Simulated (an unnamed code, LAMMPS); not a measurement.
## A ladder of settings on glassy 72SiO2-17Al2O3-6BaO-6ZnO (mol %) (116 atoms)

One fixed geometry of glassy 72SiO2-17Al2O3-6BaO-6ZnO (mol %) (116 atoms) is solved on a ladder of settings. A setting counts as converged where the r.m.s. difference of forces stays under 1 % of the r.m.s. force.

Program: the unnamed code. Level of theory: Kohn-Sham DFT, PBE, PAW (set soft_2), plane waves. Results are calculated unless marked as measured.

## 1. The structure

The cell holds 116 atoms: 26 Si, 12 Al, 2 Ba, 2 Zn and 74 O. Cell: a = 11.985 Å, b = 11.985 Å, c = 11.985 Å, α = 90.0°, β = 90.0°, γ = 90.0°. 116 atoms (26 Si, 12 Al, 2 Ba, 2 Zn, 74 O) placed at random at 2.55 g/cm³, melted at 4000 K for 10 ps at fixed volume with the Morse and Coulomb pair potential with partial charges (Pedone, Malavasi, Menziani, Cormack and Segre, J. Phys. Chem. B 110, 11780 (2006)). Quenched from 4000 K to 300 K at 50 K/ps and fixed volume, held 5 ps.

Limits known from the start: The quench rate of 50 K/ps is orders of magnitude faster than experiment, which tends to freeze in extra defects. The network of bonds at the start is that of the classical potential that made the cell, and needn't be the one that DFT or experiment would give. The Brillouin zone is sampled at Γ only, in a cell whose shortest periodic width is 12 Å. The levels lack spin–orbit coupling, which is large for the heavy elements here.

## 2. Making the structure

A classical potential makes the cell.

This step: classical MD, Morse and Coulomb pair potential with partial charges (Pedone, Malavasi, Menziani, Cormack and Segre, J. Phys. Chem. B 110, 11780 (2006)) (LAMMPS 22 Jul 2025 - Update 4).

The input, in.lmp:

```
# melt-quench of Si26Al12Ba2Zn2O74
units metal
atom_style charge
boundary p p p
region box block 0 11.9845 0 11.9845 0 11.9845
create_box 5 box
mass 1 28.0850   # Si
mass 2 26.9815   # Al
mass 3 137.3270   # Ba
mass 4 65.3800   # Zn
mass 5 15.9990   # O
create_atoms 1 random 26 472057 NULL overlap 1.5 maxtry 2000
create_atoms 2 random 12 472064 NULL overlap 1.5 maxtry 2000
create_atoms 3 random 2 472071 NULL overlap 1.5 maxtry 2000
create_atoms 4 random 2 472078 NULL overlap 1.5 maxtry 2000
create_atoms 5 random 74 472085 NULL overlap 1.5 maxtry 2000
pair_style hybrid/overlay pedone 5.5 coul/long 8.0
pair_coeff * * coul/long
pair_coeff 1 5 pedone 0.340554 2.006700 2.100000 1   # Si-O
pair_coeff 2 5 pedone 0.361581 1.900442 2.164818 0.9   # Al-O
pair_coeff 3 5 pedone 0.065011 1.547596 3.393410 5   # Ba-O
pair_coeff 4 5 pedone 0.001221 3.150679 2.851850 1   # Zn-O
pair_coeff 5 5 pedone 0.042395 1.379316 3.618701 22   # O-O
set type 1 charge 2.4
set type 2 charge 1.8
set type 3 charge 1.2
set type 4 charge 1.2
set type 5 charge -1.2
kspace_style pppm 1.0e-4
neigh_modify delay 0 every 1 check yes
thermo_style custom step time temp pe press density
thermo_modify norm yes
timestep 0.002
thermo 100
# [... 15 lines left out ...]
fix md all nvt temp 4000 300 0.2
run 37000 post no
unfix md
thermo 1250
fix md all nvt temp 300 300 0.2
run 2500 post no
unfix md
write_dump all custom glass.dump id type xs ys zs modify sort id
```

The run is started by

```
lmp -in in.lmp -log none -nocite
```

Numbers of over 12 decimals in the logs are rounded to 6 here.

Output:

```text
LAMMPS (22 Jul 2025 - Update 4)
Created orthogonal box = (0 0 0) to (11.9845 11.9845 11.9845)
Created 26 atoms
Created 12 atoms
Created 2 atoms
Created 2 atoms
Created 74 atoms
PPPM initialization ...
  G vector (1/distance) = 0.37359372
  grid = 12 12 12
  estimated relative force accuracy = 8.8829854e-05
   Step          Time           Temp          PotEng         Press         Density
         0   0              0             -0.50702177     575499.95      2.550001
        83   0.166          0             -15.692661     -43536.896      2.550001
83 steps with 116 atoms
Minimization stats:
  Stopping criterion = energy tolerance
  Energy initial, next-to-last, final =
    -0.507021768090741  -15.6912626263711  -15.6926613517986
  Force two-norm initial, final = 357.00821 2.553201
  Iterations, force evaluations = 83 101
   Step          Time           Temp          PotEng         Press         Density
[... 7 lines left out ...]
      2499   4.998          4080.4866     -15.174691     -6817.2019      2.550001
      3332   6.664          4170.5447     -15.192691     -3028.2763      2.550001
      4165   8.33           3949.9369     -15.297417     -11525.098      2.550001
      4998   9.996          4360.7061     -15.161946      40533.206      2.550001
      5831   11.662         3836.5862     -15.090291     -4970.2671      2.550001
[... 1 line left out ...]
5000 steps with 116 atoms
   Step          Time           Temp          PotEng         Press         Density
[... 12 lines left out ...]
37000 steps with 116 atoms
   Step          Time           Temp          PotEng         Press         Density
     43000   86             308.58805     -15.906908     -24539.491      2.550001
     43750   87.5           320.19456     -15.908413     -31070.517      2.550001
     45000   90             297.20856     -15.906536     -24489.335      2.550001
     45500   91             340.91968     -15.908844     -24389.026      2.550001
2500 steps with 116 atoms
```

## 3. Plane-wave single point

This run is the reference for what follows, at a cutoff of 420 eV.

The input, input.yaml:

```yaml
crystal:
  lattice:
    - [11.9845, 0.0, 0.0]
    - [0.0, 11.9845, 0.0]
    - [0.0, 0.0, 11.9845]
  atoms:
    - { symbol: Si, position: [0.6749, 0.00106, 0.66805] }
    - { symbol: Si, position: [0.09657, 0.55476, 0.87703] }
    - { symbol: Si, position: [0.00596, 0.19682, 0.91293] }
    - { symbol: Si, position: [0.60411, 0.46123, 0.29169] }
    - { symbol: Si, position: [0.10131, 0.97346, 0.80431] }
    - { symbol: Si, position: [0.89418, 0.50351, 0.04394] }
    - { symbol: Si, position: [0.54348, 0.5841, 0.63741] }
    - { symbol: Si, position: [0.42619, 0.81676, 0.12038] }
    - { symbol: Si, position: [0.06509, 0.99057, 0.22126] }
    - { symbol: Si, position: [0.6633, 0.34966, 0.67333] }
    - { symbol: Si, position: [0.86485, 0.09271, 0.49798] }
    - { symbol: Si, position: [0.50622, 0.10322, 0.32454] }
    - { symbol: Si, position: [0.47665, 0.42466, 0.06813] }
    - { symbol: Si, position: [0.68149, 0.14455, 0.13223] }
    - { symbol: Si, position: [0.17503, 0.33416, 0.77999] }
    - { symbol: Si, position: [0.45823, 0.85342, 0.3736] }
    - { symbol: Si, position: [0.94948, 0.75484, 0.77095] }
    - { symbol: Si, position: [0.19119, 0.63745, 0.32002] }
    - { symbol: Si, position: [0.94909, 0.56228, 0.30808] }
    - { symbol: Si, position: [0.68716, 0.88352, 0.13979] }
    - { symbol: Si, position: [0.7483, 0.75767, 0.6013] }
    - { symbol: Si, position: [0.37211, 0.21598, 0.9235] }
    - { symbol: Si, position: [0.5066, 0.15174, 0.57407] }
    - { symbol: Si, position: [0.38747, 0.48128, 0.43586] }
    - { symbol: Si, position: [0.27658, 0.2687, 0.54299] }
    - { symbol: Si, position: [0.77032, 0.73252, 0.9571] }
    - { symbol: Al, position: [0.21127, 0.88114, 0.41749] }
    - { symbol: Al, position: [0.291, 0.60549, 0.06952] }
    - { symbol: Al, position: [0.75693, 0.30401, 0.93883] }
    - { symbol: Al, position: [0.89459, 0.21719, 0.27488] }
    - { symbol: Al, position: [0.62013, 0.1681, 0.85385] }
    - { symbol: Al, position: [0.79823, 0.36841, 0.44512] }
    - { symbol: Al, position: [0.2449, 0.99387, 0.01457] }
    - { symbol: Al, position: [0.07452, 0.24194, 0.16697] }
    - { symbol: Al, position: [0.87476, 0.84861, 0.3494] }
    - { symbol: Al, position: [0.68572, 0.72603, 0.34481] }
    - { symbol: Al, position: [0.23426, 0.12601, 0.32849] }
    - { symbol: Al, position: [0.12222, 0.07075, 0.5753] }
    - { symbol: Ba, position: [0.34695, 0.85619, 0.6814] }
    - { symbol: Ba, position: [0.03858, 0.74813, 0.0812] }
    - { symbol: Zn, position: [0.52024, 0.6227, 0.88435] }
    - { symbol: Zn, position: [0.35227, 0.20072, 0.15529] }
    - { symbol: O, position: [0.06075, 0.21323, 0.03196] }
    - { symbol: O, position: [0.3601, 0.88785, 0.45229] }
    - { symbol: O, position: [0.3836, 0.18873, 0.59091] }
    - { symbol: O, position: [0.37573, 0.12341, 0.29849] }
    - { symbol: O, position: [0.98346, 0.31969, 0.23669] }
    - { symbol: O, position: [0.21908, 0.64106, 0.18787] }
    - { symbol: O, position: [0.00553, 0.11404, 0.23509] }
    - { symbol: O, position: [0.65798, 0.20207, 0.00526] }
    - { symbol: O, position: [0.73298, 0.83724, 0.26368] }
    - { symbol: O, position: [0.3902, 0.70645, 0.04844] }
    - { symbol: O, position: [0.98313, 0.10394, 0.5643] }
    - { symbol: O, position: [0.03125, 0.8644, 0.76105] }
    - { symbol: O, position: [0.42146, 0.29119, 0.03341] }
    - { symbol: O, position: [0.20754, 0.17271, 0.46938] }
    - { symbol: O, position: [0.75838, 0.80984, 0.05727] }
    - { symbol: O, position: [0.56841, 0.41726, 0.1614] }
    - { symbol: O, position: [0.52751, 0.48237, 0.9631] }
    - { symbol: O, position: [0.48128, 0.45491, 0.34781] }
    - { symbol: O, position: [0.86588, 0.7337, 0.66938] }
    - { symbol: O, position: [0.32569, 0.37021, 0.47824] }
    - { symbol: O, position: [0.58276, 0.24164, 0.63843] }
    - { symbol: O, position: [0.03419, 0.65336, 0.81423] }
    - { symbol: O, position: [0.70363, 0.87148, 0.65953] }
    - { symbol: O, position: [0.75639, 0.36063, 0.58102] }
    - { symbol: O, position: [0.47219, 0.649, 0.73316] }
    - { symbol: O, position: [0.29736, 0.12348, 0.99339] }
    - { symbol: O, position: [0.87915, 0.47463, 0.40022] }
    - { symbol: O, position: [0.35951, 0.92144, 0.07029] }
    - { symbol: O, position: [0.13282, 0.97313, 0.10925] }
    - { symbol: O, position: [0.98225, 0.89264, 0.24724] }
    - { symbol: O, position: [0.67725, 0.06637, 0.78232] }
    - { symbol: O, position: [0.17457, 0.99544, 0.316] }
    - { symbol: O, position: [0.07118, 0.27537, 0.83034] }
    - { symbol: O, position: [0.16141, 0.04977, 0.71254] }
    - { symbol: O, position: [0.54428, 0.03294, 0.6193] }
    - { symbol: O, position: [0.69322, 0.01577, 0.11779] }
    [... 32 atom lines left out ...]
    - { symbol: O, position: [0.20495, 0.30249, 0.65374] }
    - { symbol: O, position: [0.55646, 0.84162, 0.1271] }
    - { symbol: O, position: [0.55757, 0.769, 0.39805] }
    - { symbol: O, position: [0.76234, 0.06048, 0.5772] }
    - { symbol: O, position: [0.87806, 0.22536, 0.91716] }
    - { symbol: O, position: [0.47402, 0.16748, 0.86069] }
kpoints:
  mp_grid: { grid: [1, 1, 1] }
hamiltonian:
  xc: pbe
scf:
  occupations: { method: fixed }
output:
  forces: true
  stress: true
  populations: true
  dos:
    method: { smearing: { sigma: 0.08 } }
    de: 0.1
    projected: { site_lists: { Al: [Al], Ba: [Ba], O: [O], Si: [Si], Zn: [Zn] } }
  eigenvalues: true
  write_density: true
  write_potential: true
  volumetric_format: npy
```

The run is started by

```
dft run input.yaml --threads 4 --pin off --max-ram 15872MiB --backend cpu --events-out ev --progress --plain --runs-dir out
```

Output:

```text
Engine: dft, aarch64-unknown-linux-gnu
Pseudopotentials: kind: paw
Pseudopotential: Si, paw, valence charge 4, recommended cutoff 420 eV (normal), Si.paw
Pseudopotential: Al, paw, valence charge 3, recommended cutoff 420 eV (normal), Al.paw
Pseudopotential: Ba, paw, valence charge 10, recommended cutoff 420 eV (normal), Ba.paw
Pseudopotential: Zn, paw, valence charge 12, recommended cutoff 420 eV (normal), Zn.paw
Pseudopotential: O, paw, valence charge 6, recommended cutoff 420 eV (normal), O.paw
[... 5 lines on functional and potentials left out ...]
Crystal: 116 atoms, lattice volume = 1721.313 Å³
Basis set: ecut = 420 eV, 33641 PW (Γ), exchange–correlation on 162×162×162 points (8 copies of the dense FFT grid, shifted against one another)
Bands: 430, of which v1, the nominal top of the filled ones, is band 314 counted from 1 (313 counted from 0)
Symmetry: 1 space group operations
Space group: P1 (ITA 1), of the structure as read, at distance tolerance 1.2e-4 Å
k-points: 1
[... 11 lines on functional and potentials left out ...]
Initial density: superposition of atomic densities (neutral atoms: chi_scale 0, normalization atom), corrected by the library's trained network
Initial wavefunctions: pseudopotential atomic-orbital guess
Functional: x = pbe(κ = 0.804, μ = 0.219515), c = pbe(β = 0.066725)
SCF iter   1: F=—  HF=-83632.592464 eV  |F-HF|=—  |Δ(HF+E_count)|=         —  Δρ=2.05e-3  dr2=1.28e-1  ethr=1.77e-3  ⟨swp⟩=5.0  Hψ=1702  notcnv=0  defer=113
preconditioner: auto → Resta (q_TF=auto, 2.306 Å⁻¹)  ε∞=3.1  [insulator: Δε(μ)=3.160 eV  Ē_g=15.397 eV  n_scr=364 (ndim 8)  ℏωp=22.4 eV  f_vac=0.197  ε∞_Penn≈3.1]
SCF iter   2: F=—  HF=-83632.585700 eV  |F-HF|=—  |Δ(HF+E_count)|=   6.76e-3  Δρ=1.05e-3  dr2=3.48e-2  ethr=2.05e-5  ⟨swp⟩=3.0  Hψ=725  notcnv=0  defer=114
SCF iter   3: F=—  HF=-83632.585155 eV  |F-HF|=—  |Δ(HF+E_count)|=   5.45e-4  Δρ=6.04e-4  dr2=9.02e-3  ethr=5.55e-6  ⟨swp⟩=3.0  Hψ=565  notcnv=0  defer=114
SCF iter   4: F=—  HF=-83632.583433 eV  |F-HF|=—  |Δ(HF+E_count)|=   1.72e-3  Δρ=2.10e-4  dr2=8.68e-4  ethr=1.44e-6  ⟨swp⟩=2.0  Hψ=578  notcnv=0  defer=114
SCF iter   5: F=—  HF=-83632.583422 eV  |F-HF|=—  |Δ(HF+E_count)|=   1.14e-5  Δρ=1.26e-4  dr2=2.30e-4  ethr=1.38e-7  ⟨swp⟩=2.0  Hψ=563  notcnv=0  defer=114
SCF iter   6: F=—  HF=-83632.583353 eV  |F-HF|=—  |Δ(HF+E_count)|=   6.91e-5  Δρ=3.32e-5  dr2=2.04e-5  ethr=3.66e-8  ⟨swp⟩=2.0  Hψ=560  notcnv=0  defer=113
SCF iter   7: F=—  HF=-83632.586719 eV  |F-HF|=—  |Δ(HF+E_count)|=   3.37e-3  Δρ=1.73e-5  dr2=4.90e-6  ethr=3.24e-9  ⟨swp⟩=2.0  Hψ=742  notcnv=0  defer=112
SCF iter   8: F=—  HF=-83632.586721 eV  |F-HF|=—  |Δ(HF+E_count)|=   1.73e-6  Δρ=7.29e-6  dr2=1.00e-6  ethr=7.80e-10  ⟨swp⟩=2.0  Hψ=563  notcnv=0  defer=112
SCF iter   9: F=—  HF=-83632.586721 eV  |F-HF|=—  |Δ(HF+E_count)|=   1.94e-7  Δρ=2.72e-6  dr2=1.24e-7  ethr=1.60e-10  ⟨swp⟩=2.0  Hψ=572  notcnv=0  defer=112
SCF iter  10: F=-83632.586721 eV  HF=-83632.586721 eV  |F-HF|=2.00e-8  |Δ(HF+E_count)|=   9.94e-9  Δρ=1.44e-6  dr2=3.28e-8  ethr=1.59e-11  ⟨swp⟩=25.0  Hψ=4563  notcnv=0
SCF 1 converged in 10 iterations: F = -83632.586721 eV  dr2 = 3.28e-8
  greatest PAW one-centre occupation: 0.990 electrons in one spin orbital (limit 2), on the Zn atom at site 41 (counted from 0), in its partial waves of l = 2
WARN: The input density's exchange-correlation potential varies sharply where the density is thin. Do not read a vacuum level from v_tot or v_xc, or from such a field of the output density. On a cell that repeats whose density bears no net charge and no dipole along the vacuum's axis use v_es (v_loc + v_h of the components); [...]
SCF converged after 10 iterations
Free energy (F): -83632.586721 eV
Harris-Foulkes:  -83632.586721 eV  (|F-HF|=2.00e-8)
Internal energy: -83632.586721 eV  (E = F + TS)
E sigma→0 (E₀):  -83632.586721 eV
Fermi energy:    3.103766 eV
--- Per-component energies (eV) ---
  E_band       = -2988.496359
  E_kinetic    = 15271.915239
  E_local      = -50312.695663  (includes V_loc(G=0)·N_el)
  E_nonlocal   = 5656.103432
  E_hartree    = 19546.152269
  E_xc         = -8034.775977
  E_vxc        = -8974.574304  (∫ρ·V_xc dr)
  E_paw        = -44832.883106  (= ΣΔE_a)
  E_vpaw       = -3721.747071  (= ΣTr[D̂ρ^β])
  E_aug_tail   = 0.188835  (compensation charges beyond the density's cutoff)
  E_ewald      = -20926.591750
  E_smearing   = -0.000000  (= −TS)
  E_closure    = -0.000000  (closes the sum)
  Σ components = -83632.586721   (vs F -83632.586721, Δ=0.00e0)
--- Forces (eV/Å), atoms counted from 1 ---
  atom   1  Si     0.49840287     1.69747130    -2.54337412
  atom   2  Si    -0.13602575    -0.25204194     2.90807100
  atom   3  Si    -0.55049698    -1.72374917     0.79248249
  atom   4  Si    -0.00745320     0.93232381    -1.08066002
  atom   5  Si    -1.45784468     2.03889971     0.62039533
  atom   6  Si    -0.92805644     1.79011491    -0.20145443
  atom   7  Si    -1.44220935     0.01877211    -0.38221783
  atom   8  Si    -1.24498505    -0.03469598     0.39083394
  atom   9  Si     0.45759179     1.76790698     1.16703759
  atom  10  Si    -1.12828410    -1.09218799    -0.54048497
  atom  11  Si     1.67417253    -1.27363000    -1.35557010
  atom  12  Si     0.44479487    -1.49024141     0.10533509
  atom  13  Si    -1.94383042     0.64288953    -1.31285768
  atom  14  Si     0.14851786     2.15905469     0.59332347
[...]
atom 115  O     -1.81560010    -0.03681912    -0.50733057
  atom 116  O      2.00365883    -0.97320268    -1.40896425
  max |Σ_I F_I| component: 2.23e-4 eV/Å
--- Stress (GPa, compression-positive) ---
        3.209125      -0.259986      -1.868808
       -0.259987       2.472764       1.235363
       -1.868808       1.235365       2.814768
  P = ⅓ Tr σ = 2.8322 GPa (28.322 kbar)
--- Band table (eV) ---
  k-point 0: bands = ["-24.7878", "-23.5387", "-18.0251", "-17.7540", [... 414 levels ...], "12.2949", "12.3288", "12.3418", "12.3774", "12.4052", "12.4527", "12.4584", "12.4690", "12.5008", "12.5393", "12.5913", "12.6113"]
--- Löwdin populations: 116 sites ---
  site symbol       q [e]
     0     Si      2.2112
     1     Si      2.2415
     2     Si      2.2099
[...]
115      O      6.8379
  spilling = 0.012009 (of n_electrons = 628.000000)
```

Wall time 37 s (4 threads of Arm Neoverse V1, shared host); peak memory 2.4 GiB.

The program notes that the exchange-correlation potential is rough where the density is thin.

Read from the output:

```yaml
free_energy: -83632.5867 eV
free_energy_per_atom: -720.9706 eV/atom
scf_cycles: 10
pressure: 2.832 GPa
r_m_s_force_component: 1.202 eV/Å
longest_force: 5.622 eV/Å
fermi_energy: 3.104 eV
spacing_of_highest_filled_and_lowest_empty_level: 3.106 eV
spilling_of_the_projection: 0.01201
```

The r.m.s. force component of 1.2 eV/Å and the pressure of 2.8 GPa set the scale for the differences below.

## 4. Functional revPBE

This functional strengthens the gradient correction of exchange, which tends to weaken binding against PBE.

This step: Kohn-Sham DFT, revPBE, PAW (set soft_2), plane waves (unnamed code).

input.yaml, the sections that differ from step 3:

```yaml
hamiltonian:
  xc: revpbe
output:
  forces: true
  stress: true
  populations: true
  dos:
    method: { smearing: { sigma: 0.1 } }
    de: 0.1
    projected: { site_lists: { Al: [Al], Ba: [Ba], O: [O], Si: [Si], Zn: [Zn] } }
  eigenvalues: true
# crystal, kpoints, scf: as in step 3
```

Output:

```text
[...]
Crystal: 116 atoms, lattice volume = 1721.313 Å³
Basis set: ecut = 420 eV, 33641 PW (Γ), exchange–correlation on 162×162×162 points (8 copies of the dense FFT grid, shifted against one another)
Bands: 430, of which v1, the nominal top of the filled ones, is band 314 counted from 1 (313 counted from 0)
Symmetry: 1 space group operations
[...]
k-points: 1
[...]
SCF iter   1: F=—  HF=-83830.919392 eV  |F-HF|=—  |Δ(HF+E_count)|=         —  Δρ=3.33e-3  dr2=2.46e-1  ethr=1.77e-3  ⟨swp⟩=5.0  Hψ=1704  notcnv=0  defer=111
[...]
SCF iter   9: F=—  HF=-83830.900269 eV  |F-HF|=—  |Δ(HF+E_count)|=   7.99e-7  Δρ=5.29e-6  dr2=3.47e-7  ethr=1.56e-10  ⟨swp⟩=2.0  Hψ=621  notcnv=0  defer=113
SCF iter  10: F=-83830.900269 eV  HF=-83830.900269 eV  |F-HF|=1.31e-8  |Δ(HF+E_count)|=   7.88e-8  Δρ=1.19e-6  dr2=2.78e-8  ethr=1.59e-11  ⟨swp⟩=18.0  Hψ=3298  notcnv=0
SCF 1 converged in 10 iterations: F = -83830.900269 eV  dr2 = 2.78e-8
[...]
SCF converged after 10 iterations
Free energy (F): -83830.900269 eV
[...]
Internal energy: -83830.900269 eV  (E = F + TS)
E sigma→0 (E₀):  -83830.900269 eV
Fermi energy:    3.249250 eV
[...]
Σ components = -83830.900269   (vs F -83830.900269, Δ=0.00e0)
--- Forces (eV/Å), atoms counted from 1 ---
  atom   1  Si     0.49826663     1.70663621    -2.56057832
  atom   2  Si    -0.14036229    -0.25086008     2.92299904
  atom   3  Si    -0.57282071    -1.74873019     0.80348264
  atom   4  Si     0.01517739     0.95923285    -1.10306577
[...]
atom 116  O      2.00126077    -1.06159466    -1.48755543
  max |Σ_I F_I| component: 2.20e-4 eV/Å
--- Stress (GPa, compression-positive) ---
        5.408361      -0.269325      -1.922343
       -0.269326       4.646174       1.256698
       -1.922343       1.256701       5.002537
  P = ⅓ Tr σ = 5.0190 GPa (50.190 kbar)
--- Band table (eV) ---
[...]
--- Löwdin populations: 116 sites ---
  site symbol       q [e]
     0     Si      2.1971
     1     Si      2.2279
     2     Si      2.1958
[...]
115      O      6.8471
  spilling = 0.011981 (of n_electrons = 628.000000)
```

Run time: 36 s. Hardware: 4 threads; peak memory 2.4 GiB.

Forces differ from the reference by 45 meV/Å r.m.s., 3.7 % of their size; the pressure by +2.2 GPa and the gap by +0.14 eV.

(Continued in part 2 of 2.)

[Logs are printed without paths, hosts, clocks, repeated set-up lines and the standing remarks that a program may print on its own settings, such as how far it seeks lower states.]

[Hosts, paths, dates, database ids (printed as entryN), source tags and the programs' standing remarks are cut or masked in the printed files.]
